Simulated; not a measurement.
# Where V_O puts its levels in the gap of Ga2O3 (R-3c)

Aim: at which Fermi levels does V_O in Ga2O3 (R-3c) change its charge? The model is a cell of 80 host atoms with 1 O taken out.

Calculated with an electronic-structure code; place-levels on PBEsol runs: charge-transition levels and formation energies with image-charge correction and potential alignment at the atomic sites; PAW set soft_1.

This is a report of a sequence of runs, with most program output left out.

**1. The structure**

The cell holds 79 atoms: 32 Ga and 47 O. Cell: a = 10.665 Å, b = 10.665 Å, c = 10.665 Å, α = 55.9°, β = 55.9°, γ = 55.9°. It derives from Ga2O3 (space group R-3c). Nearest the centre at fractional (0.625, 0.276, 0.474): Ga1 at 1.93 Å, Ga42 at 1.93 Å, Ga52 at 2.08 Å, Ga53 at 2.08 Å, O79 at 2.62 Å, O19 at 2.62 Å, O15 at 2.72 Å, O54 at 2.72 Å.

As a file:

The host's dielectric constants go in as inputs: (4.48, 4.48, 4.34) for the electrons alone, (13.08, 13.08, 18.82) with the ions, from a response run on this crystal (DFPT, PBEsol) at that run's own cell.

The cell's shortest repeat is 10.0 Å.

**2. Charge states**

Levels follow from differences of total energies between charge states, each relaxed by itself.

Each atom starts 0.05 Å or so off its site in a random direction: a symmetric start keeps its symmetry, and would miss off-centre moves and Jahn–Teller distortions. Forces are taken at one point at (¼, ¼, ¼). The cell holds 1 electron more than the neutral one, with a uniform background that keeps it neutral on the whole. The electron count is odd, so at least one spin is unpaired; this run locks the moment at 1 μB.

The sampling was tested on the host first: at the k-points planned (1x1x1 shifted 0.25 0.25 0.25) its energy lies 0.008 eV an atom from the dense-mesh value, under the bound of 0.02 eV set for this test; that bounds the host's error, not the defect's.

One of the inputs; charge, spin and start change from state to state.

File qm1_M1.relax/input.yaml:

```yaml
crystal:
  lattice:
    - [2.50051634, 1.4436738, 4.48291352]
    - [-2.50051634, 1.4436738, 4.48291352]
    - [0.0, -2.88734754, 4.48291354]
  atoms:
    - { symbol: Ga, position: [0.85572467, 0.85572467, 0.85572467] }
    - { symbol: Ga, position: [0.64427533, 0.64427533, 0.64427533] }
    - { symbol: Ga, position: [0.14427533, 0.14427533, 0.14427533] }
    - { symbol: Ga, position: [0.35572467, 0.35572467, 0.35572467] }
    - { symbol: O, position: [0.75, 0.4472156, 0.0527844] }
    - { symbol: O, position: [0.4472156, 0.0527844, 0.75] }
    - { symbol: O, position: [0.0527844, 0.75, 0.4472156] }
    - { symbol: O, position: [0.25, 0.5527844, 0.9472156] }
    - { symbol: O, position: [0.9472156, 0.25, 0.5527844] }
    - { symbol: O, position: [0.5527844, 0.9472156, 0.25] }
  supercell: [2, 2, 2]
  defects: [{ vacancy: 47 }]
total_charge: -1
basis:
  ecutwfc: 420
  xc_grid: 2
hamiltonian:
  xc: pbesol
  pseudopotentials: { kind: paw, paw: { folder: soft_1 }, xc_functional: pbe }
kpoints:
  mp_grid: { grid: [1, 1, 1], shift: [0.25, 0.25, 0.25] }
magnetization:
  spin_polarized: true
  initial_magnetization: 1
  spin_locking: { lock_magnetization: hard }
scf:
  occupations: { method: fixed }
  max_iter: 80
output:
  forces: true
  charged_corrections:
    epsilon: [4.48, 4.48, 4.34]
    static_epsilon: [13.08, 13.08, 18.82]
relax:
  f_tol: 0.02
  max_steps: 80
  random_displacement: { amplitude: 0.05, seed: 6901 }
checkpoint:
  write: "../qm1_M1.relax.run"
  compress: false
  write_wavefunctions: true
  write_every: 100000
```

The run is started by

```
> dft run input.yaml --threads 4 --pin off --max-ram 15073MiB --backend cpu --events-out ev --progress --plain --runs-dir out
```

The relaxed structure is kept and the sampling changed to a 2×2×2 shifted mesh.

The run of this state that the levels use, under PBEsol:

File qm1_M1.point/input.yaml:

```yaml
crystal:
  checkpoint: "../qm1_M1.relax.run"
  host: checkpoint
total_charge: -1
basis:
  ecutwfc: 420
  xc_grid: 2
hamiltonian:
  xc: pbesol
  pseudopotentials: { kind: paw, paw: { folder: soft_1 }, xc_functional: pbe }
kpoints:
  mp_grid: { grid: [2, 2, 2], shift: [0.5, 0.5, 0.5] }
magnetization:
  spin_polarized: true
  initial_magnetization: 1
  spin_locking: { lock_magnetization: hard }
scf:
  occupations: { method: fermi_dirac, width: 0.01 }
  max_iter: 80
output:
  forces: true
  eigenvalues: true
  charged_corrections:
    epsilon: [4.48, 4.48, 4.34]
    static_epsilon: [13.08, 13.08, 18.82]
    defect_position: [0.625, 0.276392, 0.473608]
  eigenstates: { localisation: true }
  populations: true
  efg: {}
  band_densities: [{ bands: [v1, v1] }, { bands: [c1, c1] }]
  write_density: true
  write_potential: true
  volumetric_format: npy
  elf: true
checkpoint:
  read: "../qm1_M1.relax.run"
  write: "../qm1_M1.point.run"
  compress: false
  write_wavefunctions: false
  write_every: 100000
```

Relaxations under PBEsol at one point at (¼, ¼, ¼); times on 4 threads of Arm Neoverse V1, shared host:

| charge | moment (μB) | occupations | outcome | steps | largest displacement against the far atoms (Å) | time |
| --- | --- | --- | --- | --- | --- | --- |
| −1 | 1 | fixed | converged | 8 | 0.30 | 5.4 min |
| 0 | 0 | fixed | converged | 7 | 0.23 | 2.6 min |
| +1 | 1 | fixed | converged | 5 | 0.14 | 3.4 min |
| +2 | 0 | fixed | converged | 5 | 0.30 | 1.8 min |

Single points under PBEsol at a 2×2×2 shifted mesh; times on 4 threads of Arm Neoverse V1, shared host:

| charge | moment (μB) | occupations | outcome | time |
| --- | --- | --- | --- | --- |
| −1 | 1 | fermi-dirac | converged | 5.5 min |
| 0 | 0 | fermi-dirac | converged | 2.9 min |
| +1 | 1 | fermi-dirac | converged | 5.4 min |
| +2 | 0 | fermi-dirac | converged | 2.6 min |

Distances (Å) from the ideal centre to the nearest atoms after relaxation with PBEsol:

| charge | moment (μB) | 1. | 2. | 3. | 4. | 5. | 6. |
| --- | --- | --- | --- | --- | --- | --- | --- |
| −1 | 1 | Ga 1.64 | Ga 1.64 | Ga 2.19 | Ga 2.19 | O 2.56 | O 2.57 |
| 0 | 0 | Ga 1.71 | Ga 1.72 | Ga 2.17 | Ga 2.17 | O 2.56 | O 2.57 |
| +1 | 1 | Ga 2.06 | Ga 2.07 | Ga 2.20 | Ga 2.20 | O 2.55 | O 2.55 |
| +2 | 0 | Ga 2.22 | Ga 2.23 | Ga 2.24 | Ga 2.25 | O 2.53 | O 2.53 |

**3. Placing the levels, PBEsol**

A charged cell interacts with its images and the background, and its potential has another zero than the host's. place-levels removes the first by a point-charge model, screened by the static dielectric constant since the ions have relaxed around the charge, and the second by comparing potentials at atoms far from the defect.

The host is a run of the defect-free crystal in the same cutoffs, grids and k-points, so that basis and sampling errors cancel in part in the differences. The host is run in a cell of 10 atoms on a matching mesh. Its band edges are searched through the zone by a band path, so the gap is smaller than, or equal to, that on the mesh. Chemical potentials are energies per atom of O (O2 molecule), run with the same functional and cutoff.

File levels.point.yaml:

```yaml
host:
  run: host.point.run
states: [qm1_M1.point.run, q0.point.run, qp1_M1.point.run, qp2.point.run]
geometry_from:
  qm1_M1.point.run: qm1_M1.relax.run
  q0.point.run: q0.relax.run
  qp1_M1.point.run: qp1_M1.relax.run
  qp2.point.run: qp2.relax.run
  host.point.run: host.relax.run
chemical_potentials:
  O:
    energy: -558.291301
    dataset: <sha256 of the dataset>
epsilon: [4.48, 4.48, 4.34]
static_epsilon: [13.08, 13.08, 18.82]
vertical:
  - { from: qm1_M1.point.run, to: qm1_M1.point_neutral.run }
  - { from: qp1_M1.point.run, to: qp1_M1.point_neutral.run }
  - { from: qp2.point.run, to: qp2.point_neutral.run }
```

The run is started by

```
> dft place-levels levels.point.yaml -- --threads 4 --pin off --max-ram 15073MiB
```

Run time: 0.56 s. Hardware: 4 threads of Arm Neoverse V1, shared host.

Under PBEsol the gap is 2.70 eV, (+2/+1) 2.29, (+1/0) 2.03, (0/−1) 2.70 (with band filling) eV; the steps are inverted, so the lowest state changes at (+2/0) 2.16 eV.

Levels between the charges placed, in eV above the valence top:

|  | gap (eV) | (+2/+1) | (+1/0) | (0/−1) |
| --- | --- | --- | --- | --- |
| PBEsol | 2.70 | 2.29 | 2.03 | 2.70 |

Corrections by state:

| charge | moment (μB) | image terms and alignment (eV) | band filling (eV) | ε used | over the lowest of its charge, as the program ranks them, band filling apart (eV) |
| --- | --- | --- | --- | --- | --- |
| +2 | 0.0 | 0.317 | - | principal values (13.08, 13.08, 18.82) | 0.000 |
| +1 | 1.0 | 0.017 | - | principal values (13.08, 13.08, 18.82) | 0.000 |
| 0 | 0.0 | 0.023 | - | - | 0.000 |
| −1 | 1.0 | 0.201 | -1.261 | principal values (13.08, 13.08, 18.82) | 0.000 |

The charged structures listed were also run neutral, and place-levels reads from each pair, by the potential or the spins, how wide the charge is by which they differ; that can be the carrier of either run.

| charge | rms radius (Å) | spread where it is widest against the cell (Å) | wide from (Å) | reading |
| --- | --- | --- | --- | --- |
| +2 | 3.2 | 1.93 | 1.43 | wide |
| +1 | 3.0 | 1.78 | 1.43 | wide |
| −1 | 5.3 | 3.31 | 1.43 | wide |

The neutral runs of these pairs need not share the spin of the lowest neutral state, and very wide values only mean spread over the cell.

From the program's caveats on the states, each cut to its opening words:

- charge +2: it parts from the run at its places by a charge that spreads by about 1.9 Å along one vector (1.4 Å or more is wide), by its potential at epsilon [4.48, 4.48, [...]
- charge +2: its displacements don't fall off away from the defect: farther atoms stand 0.019 Å off the host's places
- charge +1 (1 μB): it parts from the run at its places by a charge that spreads by about 1.8 Å along one vector (1.4 Å or more is wide), by its potential at epsilon [4.48, 4.48, [...]
- charge +1 (1 μB): the host's ions (past the first shell or, of a walk that freed a part, those that it held) aren't shown at rest: they stand up to 0.078 Å off their sites, 0.80 [...]
- charge +1 (1 μB): its displacements don't fall off away from the defect: farther atoms stand 0.01 Å off the host's places
- charge 0: its displacements don't fall off away from the defect: farther atoms stand 0.011 Å off the host's places
- charge −1 (1 μB): how wide its charge is, is not read beside other atoms or cores, and a band state would take no correction
- charge −1 (1 μB): a band-filling correction moves a carrier to the host's band edge, which changes its energy by -1.261 eV
- charge −1 (1 μB): the host's ions (past the first shell or, of a walk that freed a part, those that it held) aren't shown at rest: they stand up to 0.075 Å off their sites, 0.65 [...]
- charge −1 (1 μB): its displacements don't fall off away from the defect: farther atoms stand 0.015 Å off the host's places
- charge −1 (1 μB): its moments are held at its close (magnetization.spin_locking), by a field of 0.312 eV a Bohr magneton, and its energy and levels are of the state that this [...]

The host's formation energy from the elements is -1.922 eV per atom; it sets how far the chemical potentials can move.

Limit set by the element alone; other compounds of these elements are not counted. Chemical potentials from the elements' reference states: Ga 0.00 eV, O -3.20 eV. Formation energy by charge state (Ga-rich; gap 2.70 eV):

| charge | at valence top (eV) | at conduction bottom (eV) | correction included (eV) |
| --- | --- | --- | --- |
| +2 | -2.69 | 2.71 | 0.32 |
| +1 | -0.39 | 2.31 | 0.02 |
| 0 | 1.64 | 1.64 | 0.02 |
| −1 | 4.34 | 1.64 | -1.06 |

```tsv
Fermi level (eV)	lowest formation energy (eV)
0.00	-2.69
0.25	-2.20
0.49	-1.71
0.74	-1.22
0.98	-0.72
1.23	-0.23
1.47	0.26
1.72	0.75
1.96	1.24
2.21	1.64
2.45	1.64
2.70	1.64
```

Limit set by the element alone; other compounds of these elements are not counted. Chemical potentials from the elements' reference states: O 0.00 eV, Ga -4.81 eV. Formation energy by charge state (O-rich; gap 2.70 eV):

| charge | at valence top (eV) | at conduction bottom (eV) | correction included (eV) |
| --- | --- | --- | --- |
| +2 | 0.52 | 5.91 | 0.32 |
| +1 | 2.81 | 5.51 | 0.02 |
| 0 | 4.84 | 4.84 | 0.02 |
| −1 | 7.54 | 4.84 | -1.06 |

```
Fermi level (eV)  lowest formation energy (eV)
            0.00                          0.52
            0.25                          1.01
            0.49                          1.50
            0.74                          1.99
            0.98                          2.48
            1.23                          2.97
            1.47                          3.46
            1.72                          3.95
            1.96                          4.44
            2.21                          4.84
            2.45                          4.84
            2.70                          4.84
```

**4. Effect of the sampling**

The relaxations' own energies give the levels at their sampling, for comparison.

File levels.relax_mesh.yaml:

```yaml
host:
  run: host.relax.run
states: [qm1_M1.relax.run, q0.relax.run, qp1_M1.relax.run, qp2.relax.run]
chemical_potentials:
  O:
    energy: -558.291301
    dataset: <sha256 of the dataset>
```

The run is started by

```
> dft place-levels levels.relax_mesh.yaml -- --threads 4 --pin off --max-ram 15073MiB
```

Wall time 0.16 s (4 threads).

Levels between neighbouring charges, in eV above the valence top:

|  | gap (eV) | (+2/+1) | (+1/0) | (0/−1) |
| --- | --- | --- | --- | --- |
| one point at (¼, ¼, ¼) | 2.69 | 2.04 | 1.97 | 2.72 |
| a 2×2×2 shifted mesh | 2.70 | 2.29 | 2.03 | 2.70 |

Going from one point at (¼, ¼, ¼) to a 2×2×2 shifted mesh moves the levels that carry no band-filling term by up to 0.25 eV and formation energies against the elements by up to 0.31 eV; band-filling terms, which differ between samplings, are in these energies.

**5. place-levels, r2SCAN**

r2SCAN on the same structure is run to see how far the result rests on the functional, though not on the errors that semilocal functionals share; the sampling changes too, to one point at (¼, ¼, ¼), so differences hold both changes.

File qm1_M1.r2scan/input.yaml:

```yaml
crystal:
  checkpoint: "../qm1_M1.relax.run"
  host: checkpoint
total_charge: -1
basis:
  ecutwfc: 500
  xc_grid: 2
hamiltonian:
  xc: r2scan
  pseudopotentials: { kind: paw, paw: { folder: soft_1 } }
kpoints:
  mp_grid: { grid: [1, 1, 1], shift: [0.25, 0.25, 0.25] }
magnetization:
  spin_polarized: true
  initial_magnetization: 1
  spin_locking: { lock_magnetization: hard }
scf:
  occupations: { method: fermi_dirac, width: 0.01 }
  max_iter: 80
output:
  forces: true
  eigenvalues: true
  charged_corrections:
    epsilon: [4.48, 4.48, 4.34]
    static_epsilon: [13.08, 13.08, 18.82]
    defect_position: [0.625, 0.276392, 0.473608]
  eigenstates: { localisation: true }
  populations: true
  efg: {}
checkpoint:
  write: "../qm1_M1.r2scan.run"
  compress: false
  write_wavefunctions: false
  write_every: 100000
```

Run time: 2.8 min. Hardware: 4 threads; peak memory 4.5 GiB.

File levels.r2scan.yaml:

```yaml
host:
  run: host.r2scan.run
states: [qm1_M1.r2scan.run, q0.r2scan.run, qp1_M1.r2scan.run, qp2.r2scan.run]
geometry_from:
  qm1_M1.r2scan.run: qm1_M1.relax.run
  q0.r2scan.run: q0.relax.run
  qp1_M1.r2scan.run: qp1_M1.relax.run
  qp2.r2scan.run: qp2.relax.run
  host.r2scan.run: host.relax.run
chemical_potentials:
  O:
    energy: -565.989614
    dataset: <sha256 of the dataset>
```

The run is started by

```
> dft place-levels levels.r2scan.yaml -- --threads 4 --pin off --max-ram 15073MiB
```

Wall time 0.3 s (4 threads).

Under r2SCAN the gap is 3.47 eV, (+2/+1) 2.41, (+1/0) 2.34, (0/−1) 3.49 (outside the gap) (with band filling) eV; the steps are inverted, so the lowest state changes at (+2/0) 2.38 eV.

**6. What a wrong or other choice does**

In this try the input is made faulty on purpose, to show what that does.

Another version of the file is tried.

levels.try0.yaml is levels.point.yaml with these lines changed:

```diff
-  run: host.point.run
+  run: qm1_M1.point.run
```

The run is started by

```
> dft place-levels levels.try0.yaml -- --threads 4 --pin off --max-ram 15073MiB
```

It took 0.01 s on 4 threads of Arm Neoverse V1, shared host.

The change: a defect cell named as host.

No levels were formed: the file was rejected.

**7. Another choice**

levels.try1.yaml is levels.point.yaml with these lines changed:

```diff
-states: [qm1_M1.point.run, q0.point.run, qp1_M1.point.run, qp2.point.run]
+states: [qm1_M1.relax.run, q0.point.run, qp1_M1.point.run, qp2.point.run]
-  qm1_M1.point.run: qm1_M1.relax.run
```

The run is started by

```
> dft place-levels levels.try1.yaml -- --threads 4 --pin off --max-ram 15073MiB
```

The job ended after 0.43 s (4 threads of Arm Neoverse V1, shared host).

The change: a state from another k-mesh.

The command refused this file.

**8. Cost and result**

Levels between neighbouring charges, in eV above each run's own valence top:

|  | gap (eV) | (+2/+1) | (+1/0) | (0/−1) | CPU time a state at this stage (restarts are quicker than cold starts) |
| --- | --- | --- | --- | --- | --- |
| PBEsol, 2×2×2 shifted mesh | 2.70 | 2.29 | 2.03 | 2.70 | 16 min |
| r2SCAN on PBEsol structures, (¼, ¼, ¼) | 3.47 | 2.41 | 2.34 | 3.49 | 8.1 min |

**9. What came out**

```
gap of the host                                                          : 2.70 eV (PBEsol)
level (plus 2/plus 1)                                                    : 2.29 eV above the valence top, not a change between lowest states
level (plus 1/0)                                                         : 2.03 eV above the valence top, not a change between lowest states
level (0/minus 1)                                                        : 2.70 eV above the valence top, at the conduction bottom (3.96 eV above the valence top without the band-filling term)
level (plus 2/0)                                                         : 2.16 eV above the valence top
lowest of the charges placed, just above the valence top (0.02 eV)       : +2
lowest of the charges placed, just below the conduction bottom (0.02 eV) : 0
lowest formation energy at mid-gap of the charges run, Ga-rich           : 0.01 eV
lowest formation energy at mid-gap of the charges run, O-rich            : 3.22 eV
standing of these levels                                                 : doubtful, see below
```

In words: Of the charges placed (−1, 0, +1 and +2), the lowest changes at 2.16 eV (+2/0) above the valence top, in a gap of 2.70 eV. A neutral run at a charged structure lies 0.02 eV below the neutral state placed. Unless it holds a band carrier, charge 0 isn't at its lowest here, and with that energy the steps would read (+1/0) 2.01 eV and (0/−1) 2.72 eV, which can change which charges are lowest. (+2/0) passes over charge +1, which lies 0.13 eV above the two there; a lower structure or spin state of it, if missed, would change that. Charges above +2 were not placed, so these runs say nothing of levels that involve them. States placed: +2 at 0 μB; +1 at 1 μB; 0 at 0 μB; −1 at 1 μB. Other spin states or structures, where not listed, weren't placed. The program finds carriers beyond a band edge of the host and adds a band-filling term at charge −1 (-1.26 eV); steps to such a charge show no bound level, and a defect level inside a band would be read the same way. Going from one point at (¼, ¼, ¼) to a 2×2×2 shifted mesh moves the levels that carry no band-filling term by up to 0.25 eV and formation energies against the elements by up to 0.31 eV; band-filling terms, which differ between samplings, are in these energies. Keep in mind: PBEsol makes the gap too small and tends to spread out bound carriers; where a gas molecule sets a chemical potential or the host's formation energy, its binding is uncorrected; force components of up to 0.34 eV/Å remain in a run at the final settings.

[Logs are printed without paths, hosts, clocks, repeated set-up lines and the standing remarks that a program may print on its own settings, such as how far it seeks lower states.]

[Hosts, paths, dates, database ids (printed as entryN), source tags and the programs' standing remarks are cut or masked in the printed files.]

[Where a table of states has a column of steps, it counts the stored structures, which are thinned; the runs took as many ionic steps or more.]

[A defect's name tells the site on which it was built; relaxed atoms can leave that site.]

[For some hosts the program warned that the k-mesh of the response run may be too coarse for force constants and the static dielectric constant; such warnings are not shown here.]
